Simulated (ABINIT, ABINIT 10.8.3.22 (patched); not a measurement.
# A GW run on InP (F-43m) in ABINIT, with inputs changed

Aim: change inputs of a GW run on InP (F-43m) and see what moves.

Program: ABINIT 10.8.3.22 (patched build). Level of theory: LDA and many-body steps on it, plane waves. Results are calculated unless marked as measured.

Report form: the programs' logs are mostly left out.

The database entry behind the starting cell differs from later determinations by our own check (0.1 to 0.3 % short, probably kX units), so it need not match the best structure at ambient conditions.

### 1. The structure

Symmetry: F-43m, No. 216, cubic system. The conventional cell has a = 5.861 Å, b = 5.861 Å, c = 5.861 Å, α = 90.00°, β = 90.00°, γ = 90.00°. Nearest to In lie 4 P at 2.54 Å. P has 4 In at 2.54 Å nearest. Farther neighbours are not listed.

The cell and positions come from the Crystallography Open Database and are kept as given unless a step says otherwise.

### 2. Screening, 4×4×4 mesh, 25 bands, screening to 87.1 eV

This step: ABINIT 10.8.3.22 (patched build); RPA screening on LDA, plane waves, norm-conserving pseudopotentials.

The RPA dielectric matrix is built and inverted for each q.

File run.abi:

```
acell 3*1.0 Angstrom
rprim 
  -0.000000000000 2.930500000000 2.930500000000
  2.930500000000 -0.000000000000 2.930500000000
  2.930500000000 2.930500000000 -0.000000000000
ntypat 2
znucl 49 15
natom 2
typat 1 2
xred 
  0.000000000000 0.000000000000 0.000000000000
  0.250000000000 0.250000000000 0.250000000000
pp_dirpath "pseudos"
pseudos "In.upf, P.upf"
ecut 31
ngkpt 4 4 4
nshiftk 1
shiftk 0 0 0
kptopt 1
chksymbreak 0
istwfk *1
occopt 1
irdwfk 1
optdriver 3
nband 25
ecuteps 3.2
inclvkb 2
awtr 1
symchi 1
indata_prefix "in"
outdata_prefix "out"
tmpdata_prefix "tmp"
```

Launch:

```console
$ abinit run.abi > log
```

Elapsed: 6.3 s, on 1 MPI rank of Arm Neoverse V2, shared host; peak memory 0.14 GiB.

Numbers from this step:

```
ε∞ with local fields, on this mesh, along the program's q direction : 104.6
the same without local fields                                       : 111.6
plasma frequency                                                    : 22.21 eV
plane waves in the screening matrix                                 : 89
```

Local fields lower ε∞ by 6 %. The value itself is an artefact of the mesh, where one narrow direct gap carries too much weight.

### 3. Base

The self-energy is evaluated for the states that the input lists, and the levels follow from it, in one-shot runs by the linearised quasiparticle equation.

This step: G0W0 on LDA, plane waves, norm-conserving pseudopotentials.

Edit run.abi of step 2 so:

```diff
@@ -23,8 +23,15 @@
 irdwfk 1
-optdriver 3
+optdriver 4
 nband 25
+gwcalctyp 0
+ecutsigx 31
+symsigma 1
+nkptgw 1
+kptgw 
+  0.0000000000 0.0000000000 0.0000000000
+bdgw 
+  7 13
 ecuteps 3.2
-inclvkb 2
-awtr 1
-symchi 1
+irdscr 1
+ppmodel 1
 indata_prefix "in"
```

Launch:

```console
$ abinit run.abi > log
```

Wall time 2.5 s (1 MPI rank); peak memory 0.17 GiB.

This step gave:

| Quantity | Value |
| --- | --- |
| G0W0 gap on the points computed | 0.9970 eV |
| starting gap on the mesh | 0.4833 eV |
| k of the valence top | 0, 0, 0 |
| k of the conduction bottom | 0, 0, 0 |
| Z at the valence top | 0.772 |
| Z at the conduction bottom | 0.788 |
| least direct G0W0 gap on the computed points | 0.9970 eV |

The gap on the mesh goes from 0.48 eV to 1.00 eV, a correction of +0.51 eV.

### 4. No symmetry in the self-energy

Edit run.abi of step 3 so:

```diff
@@ -27,3 +27,3 @@
 ecutsigx 31
-symsigma 1
+symsigma 0
 nkptgw 1
```

Launch:

```console
$ abinit run.abi > log
```

It took 8.5 s on 1 MPI rank; peak memory 0.17 GiB.

Numbers from this step:

* G0W0 gap on the points computed: 0.9960 eV
* starting gap on the mesh: 0.4833 eV
* k of the valence top: 0, 0, 0
* k of the conduction bottom: 0, 0, 0
* Z at the valence top: 0.772
* Z at the conduction bottom: 0.788
* least direct G0W0 gap on the computed points: 0.9960 eV

Against G0W0 in ABINIT (4×4×4 mesh, 25 bands, screening to 87.1 eV, Godby-Needs plasmon pole), the gap moves by −0.001 eV.

### 5. Smaller part of the screening matrix

Edit run.abi of step 4 so:

```diff
@@ -27,3 +27,3 @@
 ecutsigx 31
-symsigma 0
+symsigma 1
 nkptgw 1
@@ -33,3 +33,3 @@
   7 13
-ecuteps 3.2
+ecuteps 1.6
 irdscr 1
```

Launch:

```console
$ abinit run.abi > log
```

Run time: 2.1 s. Hardware: 1 MPI rank; peak memory 0.17 GiB.

This step gave:

```
G0W0 gap on the points computed              : 0.923 eV
starting gap on the mesh                     : 0.4833 eV
k of the valence top                         : 0, 0, 0
k of the conduction bottom                   : 0, 0, 0
Z at the valence top                         : 0.782
Z at the conduction bottom                   : 0.797
least direct G0W0 gap on the computed points : 0.923 eV
```

### 6. Fewer bands in the self-energy

Edit run.abi of step 5 so:

```diff
@@ -24,3 +24,3 @@
 optdriver 4
-nband 25
+nband 23
 gwcalctyp 0
@@ -33,3 +33,3 @@
   7 13
-ecuteps 1.6
+ecuteps 3.2
 irdscr 1
```

Launch:

```console
$ abinit run.abi > log
```

It took 2.4 s on 1 MPI rank; peak memory 0.17 GiB.

Numbers from this step:

| Quantity | Value |
| --- | --- |
| G0W0 gap on the points computed | 1.001 eV |
| starting gap on the mesh | 0.4833 eV |
| k of the valence top | 0, 0, 0 |
| k of the conduction bottom | 0, 0, 0 |
| Z at the valence top | 0.773 |
| Z at the conduction bottom | 0.789 |
| least direct G0W0 gap on the computed points | 1.001 eV |

### 7. Broadening of the poles

Edit run.abi of step 6 so:

```diff
@@ -24,3 +24,3 @@
 optdriver 4
-nband 23
+nband 25
 gwcalctyp 0
@@ -36,2 +36,3 @@
 ppmodel 1
+zcut 0.01 eV
 indata_prefix "in"
```

Launch:

```console
$ abinit run.abi > log
```

It took 2.5 s on 1 MPI rank; peak memory 0.17 GiB.

Numbers from this step:

```yaml
g0w0_gap_on_the_points_computed: 0.9970 eV
starting_gap_on_the_mesh: 0.4833 eV
k_of_the_valence_top: 0, 0, 0
k_of_the_conduction_bottom: 0, 0, 0
least_direct_g0w0_gap_on_the_computed_points: 0.9970 eV
```

Against G0W0 in ABINIT (4×4×4 mesh, 25 bands, screening to 87.1 eV, Godby-Needs plasmon pole), the gap moves by +0.000 eV.

### 8. Unknown plasmon-pole model

Edit run.abi of step 7 so:

```diff
@@ -35,4 +35,3 @@
 irdscr 1
-ppmodel 1
-zcut 0.01 eV
+ppmodel 7
 indata_prefix "in"
```

Launch:

```console
$ abinit run.abi > log
```

Wall time 1.5 s (1 MPI rank); peak memory 0.15 GiB.

The run stopped with an error after 1.5 s.

The program's words: Wrong ppm%model: 7

The fault put into this input: unknown plasmon-pole model.

### 9. A keyword of another program

Edit run.abi of step 8 so:

```diff
@@ -35,3 +35,4 @@
 irdscr 1
-ppmodel 7
+ppmodel 1
+ENCUTGW 100
 indata_prefix "in"
```

Launch:

```console
$ abinit run.abi > log
```

Elapsed: 0.18 s, on 1 MPI rank; peak memory 0.05 GiB.

The run stopped with an error after 0.18 s.

The program's words: Found token: `ENCUTGW` in the input file. This name is not one of the registered input variable names (see Action: check your input file. Perhaps you mistyped the input variable, or specified "img", although this was not permitted for this input variable.

The fault put into this input: a keyword of another program.

### 10. The runs together

Times are wall times on 1 MPI rank of Arm Neoverse V2, shared host, good to a factor of about two. A run's time includes the screening step that it read.

```
                                 run   mesh  bands  screening cutoff (eV)  DFT gap (eV)  gap on the mesh (eV)  direct (eV)  ε∞ used   time
                                base  4×4×4     25                   87.1         0.483                 0.997        0.997   104.62  8.8 s
      no symmetry in the self-energy  4×4×4     25                   87.1         0.483                 0.996        0.996   104.62   15 s
smaller part of the screening matrix  4×4×4     25                   43.5         0.483                 0.923        0.923   104.62  8.4 s
      fewer bands in the self-energy  4×4×4     23                   87.1         0.483                 1.001        1.001   104.62  8.7 s
             broadening of the poles  4×4×4     25                   87.1         0.483                 0.997        0.997   104.62  8.8 s
```

### 11. Outcome

| Property | Result |
| --- | --- |
| base | 0.997 eV |
| no symmetry in the self-energy | 0.996 eV |
| smaller part of the screening matrix | 0.923 eV |
| fewer bands in the self-energy | 1.001 eV |
| broadening of the poles | 0.997 eV |
| known limits | not at the basis limit; exchange with frozen shells missing; screening runs away on this mesh; no spin-orbit coupling; coarse k mesh |

What this shows: No symmetry in the self-energy: no change against base (keys changed: symsigma). Smaller part of the screening matrix: −0.074 eV against base (keys changed: ecuteps). Fewer bands in the self-energy: +0.004 eV against base (keys changed: nband). Broadening of the poles: no change against base (keys changed: zcut). Bands and cutoff are finite, so the gap is not at the basis limit. The miss can reach some tenths of an eV and take either sign; the mesh is an error of its own. In the G0W0 runs levels were corrected at 1 k point alone, so a gap called «on the mesh» is the least over those, and an edge elsewhere would be missed. The 4×4×4 mesh is coarse for this cell, which bears on the long-range parts of exchange and screening. The norm-conserving file of at least one element keeps a d shell over frozen s and p shells of the same row. Exchange with those shells is missing from the self-energy, an error of 0.3 to 0.9 eV in cases checked, whose sign depends on which edge lies on those atoms. For the LDA start: On this mesh the RPA ε∞ passes 90, more than nearly any semiconductor shows; a coarse mesh does this where one point with a narrow direct gap carries much weight. The screening is then too strong, and the G0W0 gap should not be taken as the material's. The many-body steps are scalar-relativistic: spin-orbit coupling is not in them.

[Paths, hosts, dates, memory and timing lines, banners, echoed tables and standing remarks are left out of the program output.]

[Logs are printed without paths, hosts, clocks, repeated set-up lines and the standing remarks that a program may print on its own settings, such as how far it seeks lower states.]

[Runs of the session that timed out or met a known fault of the program may be left out.]

[Hosts, paths, dates, database ids (printed as entryN), source tags and the programs' standing remarks are cut or masked in the printed files.]

[G0W0 gaps are taken among the corrected bands and points alone; a level outside them can change the order at an edge.]

[Where the unnamed code stands beside ABINIT at settings called matched, ABINIT's density can come from a denser mesh and the files from another edition; pairs whose starting gaps differed by over 0.03 eV were left out, so agreement reads better than it is.]
